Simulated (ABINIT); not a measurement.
# Quasiparticle gap of Ag3SI (R3) in ABINIT

Wanted: ground state, empty states, screening and self-energy for Ag3SI (R3).

Program: ABINIT 10.8.3. Level of theory: LDA and many-body steps on it, plane waves. Results are calculated unless marked as measured.

### 1. The structure

It takes space group R3 (No. 146, trigonal). The conventional cell has a = 6.883 Å, b = 6.883 Å, c = 8.430 Å, α = 90.00°, β = 90.00°, γ = 120.00°. Nearest to Ag lie 2 S at 2.52 to 2.54 Å and 4 Ag at 3.01 to 3.11 Å and 2 I at 3.02 to 3.16 Å. S has 6 Ag at 2.52 to 2.54 Å nearest. Nearest to I lie 6 Ag at 3.02 to 3.16 Å. Farther neighbours and most contacts between anions are not listed.

The cell and positions come from the Crystallography Open Database and are kept as given unless a step says otherwise. Spin-orbit coupling is left out unless a step names it.

### 2. Ground state

This step: ABINIT 10.8.3; DFT, LDA, plane waves, norm-conserving pseudopotentials.

The ground-state density comes first.

File run.abi:

```
acell 3*1.0 Angstrom
rprim 
  3.441686693909 1.987058739195 2.810125418200
  -3.441686693909 1.987058739195 2.810125418200
  0.000000000000 -3.974117478390 2.810125418200
ntypat 3
znucl 47 16 53
natom 5
typat 1 1 1 2 3
xred 
  0.530000000000 0.889500000000 0.017500000000
  0.017500000000 0.530000000000 0.889500000000
  0.889500000000 0.017500000000 0.530000000000
  0.031900000000 0.031900000000 0.031900000000
  0.500000000000 0.500000000000 0.500000000000
pp_dirpath "pseudos"
pseudos "Ag.upf, S.upf, I.upf"
ecut 39
ngkpt 4 4 4
nshiftk 1
shiftk 0 0 0
kptopt 1
chksymbreak 0
nband 41
occopt 1
tolvrs 1e-10
nstep 60
prtwf 0
optforces 0
optstress 0
indata_prefix "in"
outdata_prefix "out"
tmpdata_prefix "tmp"
```

Run with:

```console
$ OMP_NUM_THREADS=1 mpirun -n 4 abinit run.abi > log
```

Numbers of over 12 decimals in the logs are rounded to 6 here.

Log:

```text
.Version 10.8.3 of ABINIT. v10.8.2 released Aug 2026.

 Symmetries : space group R3 (#146); Bravais hR (rhombohedral)
================================================================================
 Values of the parameters that define the memory need of the present run
     intxc =       0    ionmov =       0      iscf =       7    lmnmax =       6
     lnmax =       6     mgfft =      54  mpssoang =       3    mqgrid =    3001
     natom =       5  nloc_mem =       1    nspden =       1   nspinor =       1
    nsppol =       1      nsym =       3    n1xccc =    2501    ntypat =       3
    occopt =       1   xclevel =       1
-    mband =          41        mffmem =           1         mkmem =           4
       mpw =        9070          nfft =      157464          nkpt =          14
================================================================================
  Rough estimation (10% accuracy) of disk space for files :
================================================================================

--------------------------------------------------------------------------------
------------- Echo of variables that govern the present computation ------------
--------------------------------------------------------------------------------
 -outvars: echo values of preprocessed input variables --------
            acell      1.8897261259E+00  1.8897261259E+00  1.8897261259E+00 Bohr

      chksymbreak           0
             ecut      3.90000000E+01 Hartree
-          fftalg         312

              ixc       -1012
              kpt      0.00000000E+00  0.00000000E+00  0.00000000E+00
                       2.50000000E-01  0.00000000E+00  0.00000000E+00
                       5.00000000E-01  0.00000000E+00  0.00000000E+00
                       2.50000000E-01  2.50000000E-01  0.00000000E+00
                       5.00000000E-01  2.50000000E-01  0.00000000E+00
                      -2.50000000E-01  2.50000000E-01  0.00000000E+00
                       2.50000000E-01  5.00000000E-01  0.00000000E+00
                       5.00000000E-01  5.00000000E-01  0.00000000E+00
                       2.50000000E-01  2.50000000E-01  2.50000000E-01
                       5.00000000E-01  2.50000000E-01  2.50000000E-01
                      -2.50000000E-01  2.50000000E-01  2.50000000E-01
[...]
kptrlatt        4    0    0      0    4    0      0    0    4
          kptrlen      3.67913047E+01
P           mkmem           4
            natom           5
            nband          41
            ngfft          54      54      54
             nkpt          14
            nstep          60
             nsym           3
           ntypat           3
              occ      2.000000  2.000000  2.000000  2.000000  2.000000  2.000000
                       2.000000  2.000000  2.000000  2.000000  2.000000  2.000000
                       2.000000  2.000000  2.000000  2.000000  2.000000  2.000000
                       2.000000  2.000000  2.000000  2.000000  2.000000  2.000000
                       2.000000  2.000000  2.000000  2.000000  2.000000  2.000000
                       2.000000  2.000000  2.000000  2.000000  2.000000  0.000000
                       0.000000  0.000000  0.000000  0.000000  0.000000
        optforces           0
        optstress           0
            prtwf           0
            rprim      3.4416866939E+00  1.9870587392E+00  2.8101254182E+00
[...]
spgroup         146

           tolvrs      1.00000000E-10

             xred      5.3000000000E-01  8.8950000000E-01  1.7500000000E-02
[...]
znucl       47.00000   16.00000   53.00000

================================================================================

 chkinp: Checking input parameters for consistency.

================================================================================
== DATASET  1 ==================================================================
-   mpi_nproc: 4, omp_nthreads: 1 (-1 if OMP is not activated)

--- !DatasetInfo
iteration_state: {dtset: 1, }
dimensions: {natom: 5, nkpt: 14, mband: 41, nsppol: 1, nspinor: 1, nspden: 1, mpw: 9070, }
cutoff_energies: {ecut:  39.0, pawecutdg:  -1.0, }
electrons: {nelect:   7.00000000E+01, charge:   0.00000000E+00, occopt:   1.00000000E+00, tsmear:   1.00000000E-02, }

 Real(R)+Recip(G) space primitive vectors, cartesian coordinates (Bohr,Bohr^-1):
 R(1)=  6.5038453  3.7549968  5.3103674  G(1)=  0.0768776  0.0443853  0.0627703
 R(2)= -6.5038453  3.7549968  5.3103674  G(2)= -0.0768776  0.0443853  0.0627703
 R(3)=  0.0000000 -7.5099936  5.3103674  G(3)=  0.0000000 -0.0887706  0.0627703
 Unit cell volume ucvol=  7.7813615E+02 bohr^3
 Angles (23,13,12)=  9.00000000E+01  9.00000000E+01  9.00000000E+01 degrees

 getcut: wavevector=  0.0000  0.0000  0.0000  ngfft=  54  54  54
         ecut(hartree)=     39.000   => boxcut(ratio)=   2.08839

--- Pseudopotential description ------------------------------------------------
- Ag Generated using ONCVPSP code by D. R. Hamann
- 47.00000  19.00000  180309                  znucl, zion, pspdat
12 -1012 2 -1 1484                            pspcod,pspxc,lmax,lloc,mmax
     nproj     2     2     2
  pspatm : epsatm=   27.75151743
         --- l  ekb(1:nproj) -->
[...]
pspatm: atomic psp has been read  and splines computed

- S Generated using ONCVPSP code by D. R. Hamann
- 16.00000   6.00000  180309                  znucl, zion, pspdat
12 -1012 2 -1 1132                            pspcod,pspxc,lmax,lloc,mmax
     nproj     2     2     2
  pspatm : epsatm=    8.64647033
         --- l  ekb(1:nproj) -->
[...]
pspatm: atomic psp has been read  and splines computed

- I Generated using ONCVPSP code by D. R. Hamann
- 53.00000   7.00000  180309                  znucl, zion, pspdat
12 -1012 2 -1 1182                            pspcod,pspxc,lmax,lloc,mmax
     nproj     2     2     2
  pspatm : epsatm=   17.18700033
         --- l  ekb(1:nproj) -->
[...]
pspatm: atomic psp has been read  and splines computed

   7.63616161E+03                                ecore*ucvol(ha*bohr**3)
--------------------------------------------------------------------------------

_setup2: Arith. and geom. avg. npw (full set) are    9056.047    9056.032

================================================================================

--- !BeginCycle
iteration_state: {dtset: 1, }
solver: {iscf: 7, nstep: 60, nline: 4, wfoptalg: 0, }
tolerances: {tolvrs: 1.00E-10, }

     iter   Etot(hartree)      deltaE(h)  residm     vres2
 ETOT  1  -486.41787777255    -4.864E+02 1.736E-01 4.845E+03
 ETOT  2  -487.41702807203    -9.992E-01 2.725E-02 8.657E+03
 ETOT  3  -488.89180325672    -1.475E+00 1.200E-02 9.753E+02
 ETOT  4  -488.97686187201    -8.506E-02 4.041E-03 3.804E+02
 ETOT  5  -489.02552446528    -4.866E-02 1.009E-03 6.216E+01
 ETOT  6  -489.03446025410    -8.936E-03 7.165E-04 3.307E-01
 ETOT  7  -489.03415752973     3.027E-04 2.786E-04 2.488E+00
 ETOT  8  -489.03455148276    -3.940E-04 1.976E-04 1.371E-03
 ETOT  9  -489.03455186437    -3.816E-07 6.884E-05 1.132E-03
 ETOT 10  -489.03455201678    -1.524E-07 5.593E-05 1.177E-05
 ETOT 11  -489.03455201829    -1.512E-09 1.800E-05 1.950E-07
 ETOT 12  -489.03455201832    -2.586E-11 1.554E-05 3.013E-09
 ETOT 13  -489.03455201831     4.832E-12 4.806E-06 3.253E-10
 ETOT 14  -489.03455201831    -3.467E-12 4.748E-06 3.812E-11

 At SCF step   14       vres2   =  3.81E-11 < tolvrs=  1.00E-10 =>converged.

--- !ResultsGS
iteration_state: {dtset: 1, }
comment   : Summary of ground state results
lattice_vectors:
- [  6.5038453,   3.7549968,   5.3103674, ]
- [ -6.5038453,   3.7549968,   5.3103674, ]
- [  0.0000000,  -7.5099936,   5.3103674, ]
lattice_lengths: [   9.19783,    9.19783,    9.19783, ]
lattice_angles: [ 90.000,  90.000,  90.000, ] # degrees, (23, 13, 12)
lattice_volume:   7.7813615E+02
convergence: {deltae: -3.467E-12, res2:  3.812E-11, residm:  4.748E-06, diffor:  0.000E+00, }
etotal    :  -4.89034552E+02
entropy   :   0.00000000E+00
fermie    :   1.99526610E-01
cartesian_stress_tensor: null
pressure_GPa: null
xred      :
- [  5.3000E-01,   8.8950E-01,   1.7500E-02, Ag]
- [  1.7500E-02,   5.3000E-01,   8.8950E-01, Ag]
- [  8.8950E-01,   1.7500E-02,   5.3000E-01, Ag]
- [  3.1900E-02,   3.1900E-02,   3.1900E-02,  S]
- [  5.0000E-01,   5.0000E-01,   5.0000E-01,  I]
cartesian_forces: null
force_length_stats: {min: null, max: null, mean: null, }

 Integrated electronic density in atomic spheres:
 ------------------------------------------------
 Atom  Sphere_radius  Integrated_density
[...]
================================================================================

 ----iterations are completed or convergence reached----

 Mean square residual over all n,k,spin=   19.431E-09; max=  47.483E-07
 reduced coordinates (array xred) for    5 atoms
       0.530000000000      0.889500000000      0.017500000000
       0.017500000000      0.530000000000      0.889500000000
       0.889500000000      0.017500000000      0.530000000000
       0.031900000000      0.031900000000      0.031900000000
       0.500000000000      0.500000000000      0.500000000000
 rms dE/dt=  0.0000E+00; max dE/dt=  0.0000E+00; dE/dt below (all hartree)
    1       0.000000000000      0.000000000000      0.000000000000
    2       0.000000000000      0.000000000000      0.000000000000
    3       0.000000000000      0.000000000000      0.000000000000
    4       0.000000000000      0.000000000000      0.000000000000
    5       0.000000000000      0.000000000000      0.000000000000

 cartesian coordinates (angstrom) at end:
    1     -1.237286     2.751083     4.038150
    2     -1.763864    -2.447063     4.038150
    3      3.001151    -0.304020     4.038150
    4     -0.000000    -0.000000     0.268929
    5      0.000000     0.000000     4.215188
 length scales=  1.889726125908  1.889726125908  1.889726125908 bohr
              =  1.000000000000  1.000000000000  1.000000000000 angstroms
 prteigrs : about to open file out_EIG
 Fermi (or HOMO) energy (hartree) =   0.19953   Average Vxc (hartree)=  -0.39746
 Eigenvalues (hartree) for nkpt=  14  k points:
 kpt#   1, nband= 41, wtk=  0.01563, kpt=  0.0000  0.0000  0.0000 (reduced coord)
  -3.12999   -3.12984   -3.12984   -1.79278   -1.79240   -1.79240   -1.79096   -1.79096
  -1.79081   -1.79058   -1.79058   -1.79039   -0.27865   -0.25106    0.03343    0.03343
   0.03512    0.05182    0.05428    0.05428    0.06468    0.06468    0.06700    0.08247
   0.08247    0.08856    0.09768    0.09768    0.10143    0.11372    0.11372    0.12004
   0.18021    0.18525    0.18525    0.21864    0.27991    0.27991    0.46469    0.47317
   0.47317
 prteigrs : prtvol=0 or 1, do not print more k-points.

--- !EnergyTerms
iteration_state     : {dtset: 1, }
comment             : Components of total free energy in Hartree
kinetic             :  1.66085401387717E+02
hartree             :  1.60378143057073E+02
xc                  : -7.62041643560069E+01
Ewald energy        : -2.78155087648508E+02
psp_core            :  9.81340035584895E+00
local_psp           : -4.67416266567200E+02
non_local_psp       : -3.53597824723797E+00
total_energy        : -4.89034552018315E+02
total_energy_eV     : -1.33073080826007E+04
band_energy         : -4.84170002343334E+01

== END DATASET(S) ==============================================================
================================================================================

 -outvars: echo values of variables after computation  --------
           etotal     -4.8903455202E+02
            nband          41
             nkpt          14
          spgroup         146
 [... the other variables as echoed above ...]

 Calculation completed.
```

It took 86 s on 4 MPI ranks of Arm Neoverse V1, shared host; peak memory 0.45 GiB; 5.7 min of CPU time.

Numbers from this step:

```
total energy               : -13307.3081 eV
gap                        : 0.5200 eV
k of the valence top       : 0.5, 0.5, 0
k of the conduction bottom : 0, 0, 0
least direct gap           : 0.9086 eV
```

The gap is indirect, with the least direct gap 0.39 eV higher.

(Part 1 of 3 ends here.)

[Paths, hosts, dates, memory and timing lines, banners, echoed tables and standing remarks are left out of the program output.]

[Logs are printed without paths, hosts, clocks, repeated set-up lines and the standing remarks that a program may print on its own settings, such as how far it seeks lower states.]

[Runs of the session that timed out or met a known fault of the program may be left out.]

[Hosts, paths, dates, database ids (printed as entryN), source tags and the programs' standing remarks are cut or masked in the printed files.]

[G0W0 gaps are taken among the corrected bands and points alone; a level outside them can change the order at an edge.]

[Where the unnamed code stands beside ABINIT at settings called matched, ABINIT's density can come from a denser mesh and the files from another edition; pairs whose starting gaps differed by over 0.03 eV were left out, so agreement reads better than it is.]
